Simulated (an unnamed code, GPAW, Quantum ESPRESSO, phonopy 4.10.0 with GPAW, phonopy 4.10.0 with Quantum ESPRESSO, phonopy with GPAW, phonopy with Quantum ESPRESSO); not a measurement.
**K (Fm-3m): bases and programs for finite displacements**

Aim: the phonons of K (Fm-3m) from the forces of several programs and bases.

Program: Quantum ESPRESSO 7.5. Level of theory: DFT LDA, scalar-relativistic, plane waves, JTH PAW pseudopotentials (first level). Results are calculated unless marked as measured.

Report form: the programs' logs are mostly left out.

This is not the structure that K takes at ambient pressure and room temperature (bcc); it is a model or a phase of other conditions.

**1. The starting structure**

It takes space group Fm-3m (No. 225, cubic). The conventional cell has a = 6.784 Å, b = 6.784 Å, c = 6.784 Å, α = 90.00°, β = 90.00°, γ = 90.00°. Nearest to K lie 12 K at 4.80 Å.

Coordinates:

```cif
data_structure
_symmetry_space_group_name_H-M 'Fm-3m'
_symmetry_Int_Tables_number 225
_cell_length_a 6.7837
_cell_length_b 6.7837
_cell_length_c 6.7837
_cell_angle_alpha 90.000
_cell_angle_beta 90.000
_cell_angle_gamma 90.000
_cell_volume 312.18
loop_
_atom_site_label
_atom_site_type_symbol
_atom_site_symmetry_multiplicity
_atom_site_Wyckoff_symbol
_atom_site_fract_x
_atom_site_fract_y
_atom_site_fract_z
_atom_site_occupancy
K1 K 4 a 0.00000 0.00000 0.00000 1
```

**2. A probe with smearing**

A cheap run with smearing and empty bands tells whether the crystal has a gap, which sets the smearing width and the k meshes later on.

This step: DFT LDA, scalar-relativistic, plane waves, PAW; PAW set soft_1 (unnamed code).

The input, input.yaml:

```yaml
crystal:
  lattice:
    - [-3.39187282, 0.0, 3.39187282]
    - [0.0, 3.39187282, 3.39187282]
    - [-3.39187282, 3.39187282, 0.0]
  atoms:
    - { symbol: K, position: [0.0, 0.0, 0.0] }
kpoints:
  mp_grid: { grid: [6, 6, 6] }
hamiltonian:
  xc: lda
  pseudopotentials: { kind: paw, paw: { folder: soft_1 }, xc_functional: pbe }
scf:
  occupations: { method: gaussian, width: 0.1 }
output:
  forces: true
  stress: true
  eigenvalues: true
```

Started as:

```bash
> dft run input.yaml --threads 4 --pin off --max-ram 9216MiB --backend cpu --events-out ev --progress --plain --runs-dir out
```

Wall time 0.78 s (4 threads of Arm Neoverse V2, shared host); peak memory 0.27 GiB; 1.2 s of CPU time.

Numbers from this step:

- pressure: -0.5841 GPa
- volume per atom: 78.05 Å³
- gap on the k-mesh: 0 eV

No gap opens on this mesh, so smearing is kept; the start stands at -0.58 GPa.

**3. The level's own cell, Quantum ESPRESSO LDA**

A level has its own equilibrium cell, which is sought here; levels that aren't relaxed below take the first one's cell. Plane waves with JTH PAW potentials: the basis doesn't move with the atoms and converges with the cutoff.

This step: DFT LDA, scalar-relativistic, plane waves, JTH PAW pseudopotentials (Quantum ESPRESSO 7.5).

The input, relax.py:

```python
import os
import numpy as np
from ase.io import read, write
from ase.calculators.espresso import Espresso, EspressoProfile
from ase.constraints import FixSymmetry
from ase.optimize import BFGS
from ase.filters import FrechetCellFilter

def calculator(label):
    return Espresso(profile=EspressoProfile(command='mpirun -n 4 pw.x -nk 4', pseudo_dir=os.path.abspath('pseudo')), directory=label,
                    pseudopotentials={'K': 'K.upf'}, kpts=(12, 12, 12),
                    input_data=dict(ecutwfc=54.0, ecutrho=270.0, occupations='smearing', smearing='fd', degauss=0.00735, conv_thr=1e-10,
                                    mixing_beta=0.7, electron_maxstep=200, tprnfor=True, tstress=True))

atoms = read('POSCAR')
atoms.set_constraint(FixSymmetry(atoms, symprec=1e-3))
atoms.calc = calculator('relax')
opt = BFGS(FrechetCellFilter(atoms), trajectory='relax.traj')
if not opt.run(fmax=0.002, steps=80):
    raise RuntimeError('relaxation not converged')
print('cell', atoms.cell.cellpar().round(4), 'volume per atom', round(atoms.get_volume() / len(atoms), 4))
```

The input, POSCAR:

```
K 
 1.0000000000000000
    -3.3918728200000001    0.0000000000000000    3.3918728200000001
     0.0000000000000000    3.3918728200000001    3.3918728200000001
    -3.3918728200000001    3.3918728200000001    0.0000000000000000
 K  
   1
Direct
 -0.0000000000000000  0.0000000000000000 -0.0000000000000000
```

Started as:

```bash
> python relax.py
```

Step by step:

| step | energy less that of the first step (eV) | volume (Å³) |
| --- | --- | --- |
| 1 | 0.0000 | 78.05 |
| 2 | -0.0034 | 77.09 |
| 3 | -0.0275 | 62.10 |
| 4 | -0.0288 | 64.84 |
| 5 | -0.0288 | 64.44 |

| conventional cell, symmetrised | before | after | change |
| --- | --- | --- | --- |
| a (Å) | 6.784 | 6.364 | -6.2 % |
| b (Å) | 6.784 | 6.364 | -6.2 % |
| c (Å) | 6.784 | 6.364 | -6.2 % |
| volume (Å³/atom) | 78.05 | 64.44 | -17.4 % |

Final coordinates:

```cif
data_structure
_symmetry_space_group_name_H-M 'P 1'
_symmetry_Int_Tables_number 1
_cell_length_a 4.5002
_cell_length_b 4.5002
_cell_length_c 4.5002
_cell_angle_alpha 60.000
_cell_angle_beta 60.000
_cell_angle_gamma 60.000
_cell_volume 64.44
loop_
_atom_site_label
_atom_site_type_symbol
_atom_site_fract_x
_atom_site_fract_y
_atom_site_fract_z
_atom_site_occupancy
K1 K 0.00000 0.00000 0.00000 1
```

Numbers from this step:

| Item | Value |
| --- | --- |
| volume per atom | 64.44 Å³ |

The cutoff is raised for this step, since the stress converges more slowly than the forces and a low one would shrink the cell.

**4. Displaced cells, Quantum ESPRESSO LDA (own cell)**

Moving one atom of a 2×2×2 supercell by 0.02 Å and reading all forces gives a row of force constants; symmetry keeps the number of cells small.

The input, forces.py:

```python
import os
import numpy as np
from ase.io import read, write
from ase.calculators.espresso import Espresso, EspressoProfile
from glob import glob

def calculator(label):
    return Espresso(profile=EspressoProfile(command='mpirun -n 4 pw.x -nk 4', pseudo_dir=os.path.abspath('pseudo')), directory=label,
                    pseudopotentials={'K': 'K.upf'}, kpts=(5, 5, 5),
                    input_data=dict(ecutwfc=40.0, ecutrho=200.0, occupations='smearing', smearing='fd', degauss=0.00735, conv_thr=1e-10,
                                    mixing_beta=0.7, electron_maxstep=200, tprnfor=True, tstress=False))

forces = []
for name in sorted(glob('POSCAR-*')):
    atoms = read(name, format='vasp')
    atoms.calc = calculator(name.replace('POSCAR', 'disp'))
    forces.append(atoms.get_forces())
    print(name, 'energy', round(atoms.get_potential_energy(), 6), 'eV  largest force', round(float(abs(forces[-1]).max()), 5), 'eV/A', flush=True)
np.save('forces.npy', np.array(forces))
```

The input, POSCAR:

```
K 
 1.0000000000000000
    -3.1821393000000007    0.0000000000000000    3.1821393000000007
     0.0000000000000000    3.1821393000000011    3.1821393000000011
    -3.1821393000000007    3.1821393000000011    0.0000000000000000
 K  
   1
Direct
 -0.0000000000000000  0.0000000000000000 -0.0000000000000000
```

The input, displace.py:

```python
import phonopy
from phonopy.interface.calculator import read_crystal_structure, write_supercells_with_displacements

cell, info = read_crystal_structure('POSCAR', interface_mode='vasp')
ph = phonopy.Phonopy(cell, supercell_matrix=[2, 2, 2], primitive_matrix='P')
ph.generate_displacements(distance=0.02)
write_supercells_with_displacements('vasp', ph.supercell, ph.supercells_with_displacements)
ph.save('phonopy_disp.yaml')
print(len(ph.supercells_with_displacements), 'displaced supercells of', len(ph.supercell), 'atoms')
```

Started as:

```bash
> python displace.py
> python forces.py
```

The largest force component is 0.0067 eV/Å. The forces are taken at 40 Ry, well under the cutoff of the relaxation, so they carry a larger basis error.

**5. Force constants by phonopy, Quantum ESPRESSO LDA (own cell)**

Forces over shifts give the constants, symmetry fills in the rest, and the drift of the forces is removed so that the acoustic modes vanish at Γ. Only wavevectors that fit the supercell are exact.

The input, phonons.py:

```python
import numpy as np
import phonopy

ph = phonopy.load('phonopy_disp.yaml', produce_fc=False, is_nac=False)
f = np.load('forces.npy')
ph.forces = f - f.mean(axis=1, keepdims=True)
ph.produce_force_constants()
ph.symmetrize_force_constants()
ph.run_mesh([2, 2, 2], is_gamma_center=True)
for q, w, x in zip(ph.mesh.qpoints, ph.mesh.weights, ph.mesh.frequencies):
    print('q', np.round(q, 4), 'weight', w, 'THz', np.round(x, 3))
ph.run_mesh([15, 15, 15], is_gamma_center=True)
ph.run_thermal_properties(temperatures=[100, 300], cutoff_frequency=0.05)
for t, F, S, C in zip(*ph.thermal_properties.thermal_properties):
    print(f'T {t:.0f} K  F {F:.3f} kJ/mol  S {S:.3f} J/K/mol  Cv {C:.3f} J/K/mol')
```

Started as:

```bash
> python phonons.py
```

Numbers from this step:

```
share of modes beyond 3i cm⁻¹ on the dense interpolated mesh       : 0
mean frequency                                                     : 54.8 cm⁻¹
Debye temperature (second moment)                                  : 107 K
logarithmic mean frequency                                         : 51.4 cm⁻¹
lowest frequency on the path                                       : 0 cm⁻¹
lowest mode on the q mesh (acoustic ones at the zone centre apart) : 33.28 cm⁻¹
zero-point energy per atom                                         : 10.19 meV
heat capacity at 300 K                                             : 24.79 J/(mol atoms K)
vibrational entropy at 300 K                                       : 59.96 J/(mol atoms K)
```

Frequencies (cm⁻¹) at each irreducible wavevector; negative means imaginary. Frequencies by wavevector:

| q (fractions) | star | mode 1 | mode 2 | mode 3 |
| --- | --- | --- | --- | --- |
| 0 0 0 | 1 | 0 | 0 | 0 |
| -0.5 0 0 | 4 | 33.28 | 33.28 | 83.9 |
| -0.5 -0.5 0 | 3 | 58.17 | 58.17 | 86.04 |

Phonopy, no LO-TO term. Phonon branches along the path, in cm⁻¹:

| point | branch 1 | branch 2 | branch 3 |
| --- | --- | --- | --- |
| Γ | 0 | 0 | 0 |
| halfway | 39 | 39 | 60 |
| X | 58 | 58 | 86 |
| halfway | 56 | 61 | 84 |
| U | 52 | 68 | 78 |
| jump to K | 52 | 68 | 78 |
| halfway | 26 | 44 | 64 |
| Γ | 0 | 0 | 0 |
| halfway | 24 | 24 | 59 |
| L | 33 | 33 | 84 |
| halfway | 44 | 56 | 80 |
| W | 57 | 72 | 72 |
| halfway | 58 | 62 | 82 |
| X | 58 | 58 | 86 |

Harmonic thermodynamic functions per atom, summed by phonopy over a mesh off the zone centre; melting is ignored. Thermodynamic functions:

| T (K) | F_vib (meV/atom) | S (J/mol-atom/K) | C_V (J/mol-atom/K) |
| --- | --- | --- | --- |
| 0 | 10.19 | 0 | 0 |
| 50 | 6.49 | 17.8 | 20.13 |
| 100 | -7.08 | 33.17 | 23.58 |
| 200 | -51.09 | 49.94 | 24.59 |
| 300 | -108.4 | 59.96 | 24.79 |
| 400 | -174.4 | 67.1 | 24.86 |
| 500 | -246.9 | 72.65 | 24.89 |
| 600 | -324.6 | 77.19 | 24.9 |
| 700 | -406.7 | 81.03 | 24.91 |
| 800 | -492.4 | 84.36 | 24.92 |
| 900 | -581.4 | 87.29 | 24.93 |
| 1000 | -673.3 | 89.92 | 24.93 |

The lowest mode on the 2×2×2 mesh, acoustic ones at Γ apart, lies at 33 cm⁻¹.

**6. The level's own cell, GPAW LDA**

A level has its own equilibrium cell, which is sought here; levels that aren't relaxed below take the first one's cell. Plane waves don't move with the atoms and converge with the cutoff; the PAW setups add fixed atomic parts.

This step: DFT LDA, scalar-relativistic, plane waves, GPAW PAW setups (GPAW 26.7.0).

The input, relax.py:

```python
import os
import numpy as np
from ase.io import read, write
from gpaw import GPAW, PW, FermiDirac
from ase.constraints import FixSymmetry
from ase.optimize import BFGS
from ase.filters import FrechetCellFilter

def calculator(label):
    return GPAW(mode=PW(650), xc='LDA', kpts={'size': (12, 12, 12), 'gamma': True}, occupations=FermiDirac(0.1),
                convergence={'forces': 1e-4, 'density': 1e-7}, maxiter=200, txt=label + '.txt')

atoms = read('POSCAR')
atoms.set_constraint(FixSymmetry(atoms, symprec=1e-3))
atoms.calc = calculator('relax')
opt = BFGS(FrechetCellFilter(atoms), trajectory='relax.traj')
if not opt.run(fmax=0.002, steps=80):
    raise RuntimeError('relaxation not converged')
print('cell', atoms.cell.cellpar().round(4), 'volume per atom', round(atoms.get_volume() / len(atoms), 4))
```

POSCAR is that of step 4.

Started as:

```bash
> mpirun -n 4 gpaw python relax.py
```

Little changed from the start: no atom moved by 0.005 Å and no cell edge by 0.1 %.

Worked out from the results:

```
volume per atom : 64.30 Å³
```

Its volume is 0.2 % below that of the first level. The cutoff is raised for this step, since the stress converges more slowly than the forces and a low one would shrink the cell.

**7. Displaced cells, GPAW LDA (own cell)**

The input, forces.py:

```python
import os
import numpy as np
from ase.io import read, write
from gpaw import GPAW, PW, FermiDirac
from glob import glob
from ase.parallel import parprint, world

def calculator(label):
    return GPAW(mode=PW(500), xc='LDA', kpts={'size': (5, 5, 5), 'gamma': True}, occupations=FermiDirac(0.1),
                convergence={'forces': 1e-4, 'density': 1e-7}, maxiter=200, txt=label + '.txt')

forces = []
for name in sorted(glob('POSCAR-*')):
    atoms = read(name, format='vasp')
    atoms.calc = calculator(name.replace('POSCAR', 'disp'))
    forces.append(atoms.get_forces())
    parprint(name, 'energy', round(atoms.get_potential_energy(), 6), 'eV  largest force', round(float(abs(forces[-1]).max()), 5), 'eV/A', flush=True)
if world.rank == 0:
    np.save('forces.npy', np.array(forces))
```

The input, POSCAR:

```
K 
 1.0000000000000000
    -3.1797020000000011    0.0000000000000000    3.1797020000000011
     0.0000000000000000    3.1797020000000016    3.1797020000000007
    -3.1797020000000011    3.1797020000000016    0.0000000000000000
 K  
   1
Direct
 -0.0000000000000000  0.0000000000000000 -0.0000000000000000
```

displace.py is that of step 4.

Started as:

```bash
> python displace.py
> mpirun -n 4 gpaw python forces.py
```

Numbers from this step:

```yaml
net_force_left_over_by_displaced_cell: 0 eV/Å
```

The largest force component is 0.0068 eV/Å.

**8. Force constants by phonopy, GPAW LDA (own cell)**

phonons.py is that of step 5.

Started as:

```bash
> python phonons.py
```

Numbers from this step:

```yaml
mean_frequency: 55 cm⁻¹
logarithmic_mean_frequency: 51.6 cm⁻¹
lowest_mode_on_the_q_mesh_acoustic_ones_at_the_zone_centre_apart: 33.33 cm⁻¹
zero_point_energy_per_atom: 10.23 meV
heat_capacity_at_300_k: 24.78 J/(mol atoms K)
vibrational_entropy_at_300_k: 59.87 J/(mol atoms K)
```

Frequencies (cm⁻¹) at each irreducible wavevector; negative means imaginary. Frequencies by wavevector:

| q (fractions) | star | mode 1 | mode 2 | mode 3 |
| --- | --- | --- | --- | --- |
| 0 0 0 | 1 | 0 | 0 | 0 |
| -0.5 0 0 | 4 | 33.33 | 33.33 | 84.49 |
| -0.5 -0.5 0 | 3 | 58.35 | 58.35 | 86.32 |

Phonopy, no LO-TO term. Phonon branches along the path, in cm⁻¹:

| point | branch 1 | branch 2 | branch 3 |
| --- | --- | --- | --- |
| Γ | 0 | 0 | 0 |
| halfway | 39 | 39 | 60 |
| X | 58 | 58 | 86 |
| halfway | 57 | 62 | 84 |
| U | 52 | 68 | 78 |
| jump to K | 52 | 68 | 78 |
| halfway | 26 | 44 | 64 |
| Γ | 0 | 0 | 0 |
| halfway | 24 | 24 | 60 |
| L | 33 | 33 | 84 |
| halfway | 44 | 56 | 80 |
| W | 57 | 73 | 73 |
| halfway | 58 | 63 | 82 |
| X | 58 | 58 | 86 |

Harmonic thermodynamic functions per atom, summed by phonopy over a mesh off the zone centre; melting is ignored. Thermodynamic functions:

| T (K) | F_vib (meV/atom) | S (J/mol-atom/K) | C_V (J/mol-atom/K) |
| --- | --- | --- | --- |
| 0 | 10.23 | 0 | 0 |
| 50 | 6.55 | 17.73 | 20.1 |
| 100 | -6.97 | 33.09 | 23.57 |
| 200 | -50.89 | 49.85 | 24.59 |
| 300 | -108.1 | 59.87 | 24.78 |
| 400 | -174 | 67.01 | 24.85 |
| 500 | -246.4 | 72.56 | 24.89 |
| 600 | -324.1 | 77.1 | 24.9 |
| 700 | -406 | 80.94 | 24.91 |
| 800 | -491.7 | 84.27 | 24.92 |
| 900 | -580.6 | 87.2 | 24.93 |
| 1000 | -672.3 | 89.83 | 24.93 |

The highest mode goes from 86.0 cm⁻¹ in the first level to 86.3 cm⁻¹, in a cell 0.2 % smaller.

**9. The two compared: Quantum ESPRESSO LDA JTH PAW 40 (own cell) and GPAW LDA 500 (own cell)**

Modes are matched by rank at each shared wavevector, so modes of unlike symmetry can be paired where their order differs.

Worked out from the results:

* root-mean-square difference: 0.29 cm⁻¹
* largest difference: 0.59 cm⁻¹
* root-mean-square difference on the path: 0.2 cm⁻¹
* largest difference on the path: 0.6 cm⁻¹

Mode numbers are those of the first run; the acoustic modes at Γ are left out. Frequencies side by side, by row:

| q (reciprocal lattice) | mode | Quantum ESPRESSO LDA JTH PAW 40 (own cell) (cm⁻¹) | GPAW LDA 500 (own cell) (cm⁻¹) |
| --- | --- | --- | --- |
| -0.5 0 0 | 1 | 33.28 | 33.33 |
| -0.5 0 0 | 2 | 33.28 | 33.33 |
| -0.5 0 0 | 3 | 83.9 | 84.49 |
| -0.5 -0.5 0 | 1 | 58.17 | 58.35 |
| -0.5 -0.5 0 | 2 | 58.17 | 58.35 |
| -0.5 -0.5 0 | 3 | 86.04 | 86.32 |

Lines: Quantum ESPRESSO LDA JTH PAW 40 (own cell). Phonon branches along the path, in cm⁻¹:

(Unchanged from step 5.)

The same for GPAW LDA 500 (own cell):

| point | branch 1 | branch 2 | branch 3 |
| --- | --- | --- | --- |
| Γ | 0 | 0 | 0 |
| X | 58 | 58 | 86 |
| U | 52 | 68 | 78 |
| K | 52 | 68 | 78 |
| Γ | 0 | 0 | 0 |
| L | 33 | 33 | 84 |
| W | 57 | 73 | 73 |
| X | 58 | 58 | 86 |

Differences on the mesh leave out the acoustic modes at Γ and count each listed wavevector once.

The largest difference on the solved modes is 0.59 cm⁻¹, 0.69 % of the first level's highest frequency.

**10. The ladder**

Results are set side by side.

No LO-TO term in any row. Ladder, by row:

| level | volume (Å³/atom) | highest (cm⁻¹) | mean of the real modes (cm⁻¹) | deepest imaginary point, path included (cm⁻¹; 0: none) | zero-point energy (eV/cell) | supercell |
| --- | --- | --- | --- | --- | --- | --- |
| Quantum ESPRESSO LDA JTH PAW 40 (own cell) | 64.44 | 86 | 54.8 | 0 | 0.01019 | 2x2x2 |
| GPAW LDA 500 (own cell) | 64.3 | 86.3 | 55 | 0 | 0.01023 | 2x2x2 |

The highest mode spans 86.0 to 86.3 cm⁻¹ over the rows.

**11. Summary of results**

```
space group after relaxation                                                     : Fm-3m
lowest mode on the q mesh (acoustic ones at the zone centre apart) (first level) : 33.3 cm⁻¹
zero-point energy per atom (first level)                                         : 10.2 meV
heat capacity at 300 K (first level)                                             : 24.8 J/(mol atoms K)
highest frequency, Quantum ESPRESSO LDA JTH PAW 40 (own cell)                    : 86 cm⁻¹
highest frequency, GPAW LDA 500 (own cell)                                       : 86.3 cm⁻¹
```

In words: Each in its own relaxed cell, GPAW LDA 500 misses Quantum ESPRESSO LDA JTH PAW 40 by 0.34 % of its highest frequency (root mean square). With Quantum ESPRESSO LDA, K is stable on the wavevectors solved, and its spectrum reaches 86 cm⁻¹. Where modes are paired by rank, a crossing of modes can hide larger changes than these shares show. The relaxed volume lies over 12 % from the listed cell, so the listed entry may be faulty or another phase. These are harmonic frequencies at zero temperature: anharmonic shifts and linewidths and thermal expansion are left out. In a metal the frequencies hang on the k mesh and the smearing, most of all near Kohn anomalies. The unnamed code's run uses PAW files made for PBE under another functional. The structure comes from a database and need not be the phase that is stable at ambient conditions. The electrons are smeared by 0.1 eV in the forces, which acts like an electron temperature; in a metal or semimetal, modes can move by several per cent with it and with the k mesh.

[Host names and launcher messages were left out of these logs when they were recorded.]

[Logs are printed without paths, hosts, clocks, repeated set-up lines and the standing remarks that a program may print on its own settings, such as how far it seeks lower states.]

[Hosts, paths, dates, database ids (printed as entryN), source tags and the programs' standing remarks are cut or masked in the printed files.]
